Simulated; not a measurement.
# Optical spectrum of MoSeS (model structure), level by level

Settings are changed, step by step, from a base run on MoSeS (model structure). The cell was made here by substitution or stacking, whether or not such a phase is known. The cell given below was relaxed beforehand with the program.

Main program and level: unnamed code; DFT, PBE, plane-wave PAW, default files, scalar-relativistic, independent-particle optical response without local fields.

## Step 1: The starting structure

The cell holds 3 atoms: 1 Mo, 1 Se and 1 S. Cell: a = 3.225 Å, b = 3.225 Å, c = 30.142 Å, α = 90.0°, β = 90.0°, γ = 60.0°. The S of the upper face replaced by Se in a single layer of MoS2. Vacuum lies along c.

## Step 2: Spectrum

With the density converged, the vertical transitions are summed over the zone.

Input file input.yaml:

```yaml
crystal:
  lattice:
    - [3.2246178788, 2.8e-09, 0.0]
    - [1.6123089369, 2.7926010019, 0.0]
    - [0.0, 0.0, 30.1417896375]
  atoms:
    - { symbol: Mo, position: [0.3333333333, 0.3333333333, 0.3134917192] }
    - { symbol: Se, position: [0.6666666667, 0.6666666667, 0.372587518] }
    - { symbol: S, position: [0.0, 0.0, 0.2623132717] }
  periodic: [true, true, false]
kpoints:
  mp_grid: { grid: [12, 12, 1] }
scf:
  occupations: { method: fermi_dirac, width: 0.1 }
hamiltonian:
  xc: pbe
  pseudopotentials: { kind: paw }
output:
  optics:
    e_range: [0, 12]
    de: 0.05
    sigma: 0.1
    drude_damping: 0.03
    nscf_kmesh: { grid: [22, 22, 1] }
    bands: { spectra_wanted_up_to: 12 }
```

The run is started by

```console
$ dft run input.yaml --threads 4 --pin off --max-ram 8192MiB --backend cpu --events-out ev --progress --plain --runs-dir out
```

Numbers of over 12 decimals in the logs are rounded to 6 here.

Log:

```text
[...]
Crystal: 3 atoms, lattice volume = 271.429 Å³
Basis set: ecut = 420 eV, 5369 PW (Γ)
Bands: 22, of which v1, the nominal top of the filled ones, is band 18 counted from 1 (17 counted from 0)
[...]
Space group: P3m1 (ITA 156), of the structure as read, at distance tolerance 6.5e-5 Å
k-points: 19 of 144 (time reversal used)
[...]
preconditioner: auto → LDOS  [insulator: Δε(μ)=0.239 eV  Ē_g=7.647 eV  σ=0.100 eV  W_gap=0.54  n_scr=18 (ndim 8)  ℏωp=9.6 eV  f_vac=0.763  D(μ)=1.20/eV (n_scr^D=8)  ε∞_Penn≈2.6  β→1.0]
[...]
SCF 1 converged in 10 iterations: F = -11328.773338 eV  dr2 = 2.38e-12
[...]
SCF converged after 10 iterations
Free energy (F): -11328.773338 eV
[...]
Fermi energy:    -4.856239 eV
[...]
(head of the table of spectra)
# intraband_term = drude
# n_periodic_directions = 2
# eps1_interband_at_0(xx yy zz xy xz yz) = 24.348276 24.348276 2.893769 0.000000 -0.000000 0.000000
# eps1_interband_at_0_completed(xx yy zz) = 24.362484 24.362484 2.907287
# k_sum = mesh_cells
# eps2_relative_error = 0.0006
# drude_weight_relative_error = 0.0041
# eps1_interband_at_0_relative_error = 0.0037
# f_sum_interband_n_eff(xx yy zz) = 20.633259 20.633259 21.083099
# f_sum_interband_n_eff_momentum_only(xx yy zz) = 20.388829 20.388829 20.753650
# fermi_ev = -4.844998
# fermi_mp_grid = 22 22 1
# fermi_mp_shift = 0 0 0
# occupation_method = fermi_dirac
# smearing_width_ev = 1e-1
# drude_damping_ev = 3e-2
# drude_plasma_energy_squared_ev2(xx yy zz xy xz yz) = 1.619007 1.619007 0.000000 0.000000 0.000000 0.000000
# drude_plasma_energy_ev(xx yy zz) = 1.272402 1.272402 0.000000
# f_sum_intraband_n_eff(xx yy zz) = 0.318706 0.318706 0.000000
# f_sum_n_eff(xx yy zz) = 20.951965 20.951965 21.083099 of n_electrons = 36.000000
```

The job ended after 3.2 min (4 threads of Arm Neoverse N1, shared host; peak memory 1.6 GiB; 12 min of CPU time).

This step gave:

- strongest absorbance peak: 5.347 eV
- peak absorbance: 18.23 %
- bands summed: 67
- spectra valid up to: 20.29 eV
- program's estimate of the k-sum error in Im epsilon: 0.06 %
- electrons in the f-sum: 20.95

The absorbance of the free sheet, E ∥ x or y has structure finer than the step of the table below, so its rows give means over 0.25 eV, whole bins alone (the curve runs from 0.3 to 12 eV). Peaks (eV: height): 1.500: 15.3, 3.950: 11.4, 4.400: 17.5, 5.350: 18.2, 7.000: 13.8, 9.050: 17.1, 10.800: 16.4.

Absorbance of the free sheet, E ∥ x or y against photon energy; means over each step:

```csv
photon energy (eV),"absorbance of the free sheet, E ∥ x or y (%)"
0.50,6.36
0.75,6.36
1.00,8.33
1.25,13.9
1.50,14.7
1.75,11.4
2.00,10.9
2.25,10.1
2.50,7.07
2.75,6.52
3.00,7.12
3.25,8.83
3.50,8.29
3.75,9.51
4.00,10.8
4.25,12.7
4.50,16.3
4.75,12.1
5.00,12.9
5.25,16.2
5.50,15.6
5.75,13.1
6.00,11.1
6.25,9.00
6.50,9.07
6.75,8.70
7.00,11.6
7.25,7.97
7.50,5.92
7.75,8.46
8.00,6.26
8.25,5.84
8.50,6.47
8.75,11.4
9.00,15.4
9.25,11.9
9.50,10.7
9.75,11.7
10.00,12.8
10.25,15.0
10.50,14.5
10.75,16.1
11.00,15.4
11.25,13.3
11.50,12.4
11.75,12.4
```

## Step 3: Functional PBEsol

Another local or semilocal functional on the same cell shows how much of the result is the choice of functional.

This step: DFT, PBEsol, plane-wave PAW, default files, scalar-relativistic, independent-particle optical response without local fields.

input.yaml: that of step 2 with these lines changed.

```diff
@@ -15,3 +15,3 @@
 hamiltonian:
-  xc: pbe
+  xc: pbesol
   pseudopotentials: { kind: paw }
```

Log:

```text
[...]
Crystal: 3 atoms, lattice volume = 271.429 Å³
Basis set: ecut = 420 eV, 5369 PW (Γ)
Bands: 22, of which v1, the nominal top of the filled ones, is band 18 counted from 1 (17 counted from 0)
[...]
k-points: 19 of 144 (time reversal used)
[...]
SCF 1 converged in 10 iterations: F = -11208.288551 eV  dr2 = 3.66e-12
[...]
SCF converged after 10 iterations
Free energy (F): -11208.288551 eV
[...]
Fermi energy:    -4.908852 eV
[...]
(head of the table of spectra)
# intraband_term = drude
# n_periodic_directions = 2
[...]
# eps1_interband_at_0_completed(xx yy zz) = 24.245561 24.245561 2.909616
# k_sum = mesh_cells
# eps2_relative_error = 0.0006
# drude_weight_relative_error = 0.0042
# eps1_interband_at_0_relative_error = 0.0037
# f_sum_interband_n_eff(xx yy zz) = 20.620998 20.620998 21.071557
# f_sum_interband_n_eff_momentum_only(xx yy zz) = 20.394177 20.394177 20.762852
# fermi_ev = -4.897490
# fermi_mp_grid = 22 22 1
# fermi_mp_shift = 0 0 0
# occupation_method = fermi_dirac
# smearing_width_ev = 1e-1
# drude_damping_ev = 3e-2
[...]
# drude_plasma_energy_ev(xx yy zz) = 1.270454 1.270454 0.000000
# f_sum_intraband_n_eff(xx yy zz) = 0.317731 0.317731 0.000000
# f_sum_n_eff(xx yy zz) = 20.938729 20.938729 21.071557 of n_electrons = 36.000000
```

Elapsed: 2.9 min, on 4 threads; peak memory 1.6 GiB; 11 min of CPU time.

Numbers from this step:

- strongest absorbance peak: 5.334 eV
- peak absorbance: 18.15 %
- bands summed: 66
- spectra valid up to: 19.92 eV
- electrons in the f-sum: 20.94

The absorbance of the free sheet has structure finer than the step of the table below, so its rows give means over 0.5 eV, whole bins alone (the curve runs from 0.3 to 12 eV). Peaks (eV: height): base run 1.50: 15.3, 3.95: 11.4, 4.40: 17.5, 5.35: 18.2, 7.00: 13.8, 9.05: 17.1, 10.80: 16.4; functional PBEsol 1.50: 15.4, 3.95: 11.6, 4.40: 17.4, 5.35: 18.1, 6.95: 14.6, 9.10: 17.3, 10.75: 16.2.

The runs together. The absorbance of the free sheet by photon energy; means over each step:

```csv
photon energy (eV),base run (%),functional PBEsol (%)
1.0,9.07,8.90
1.5,14.0,14.2
2.0,10.7,11.0
2.5,7.54,7.71
3.0,7.28,7.31
3.5,8.76,8.91
4.0,10.5,10.7
4.5,15.2,15.4
5.0,13.0,13.0
5.5,15.6,15.4
6.0,11.0,11.1
6.5,9.06,9.43
7.0,9.96,10.3
7.5,6.89,6.85
8.0,6.67,6.93
8.5,7.28,7.81
9.0,14.1,14.3
9.5,11.0,11.1
10.0,13.0,13.3
10.5,15.0,15.2
11.0,15.2,14.8
11.5,12.5,12.3
```

The strongest peak goes from 5.35 to 5.33 eV, at about the same cost.

## Step 4: Results

```
strongest absorbance peak : 5.35 eV
peak absorbance           : 18.2 %
```

In the base run the highest peak of the absorbance, the carriers’ rise at the lowest energies apart, is 18.2 % of normally incident light, at 5.35 eV (E ∥ x, up to 12 eV). The carriers' damping of 0.03 eV is typed, not computed; it shapes the response at the lowest energies. The run has no spin polarisation; magnetic order or correlation, untested here, could change the spectrum. In the base run the cell is 30.1 Å high, and the in-plane polarisability is (ε − 1) times that height over 4π; a run in another cell uses its own height. Bands touch or overlap by little at this level, so the carriers are few and their weight hangs on smearing, mesh and functional. The Fermi-Dirac width of 0.1 eV acts as an electron temperature of 1200 K in the carriers' term.

[Logs are printed without paths, hosts, clocks, repeated set-up lines and the standing remarks that a program may print on its own settings, such as how far it seeks lower states.]

[Hosts, paths, dates, database ids (printed as entryN), source tags and the programs' standing remarks are cut or masked in the printed files.]
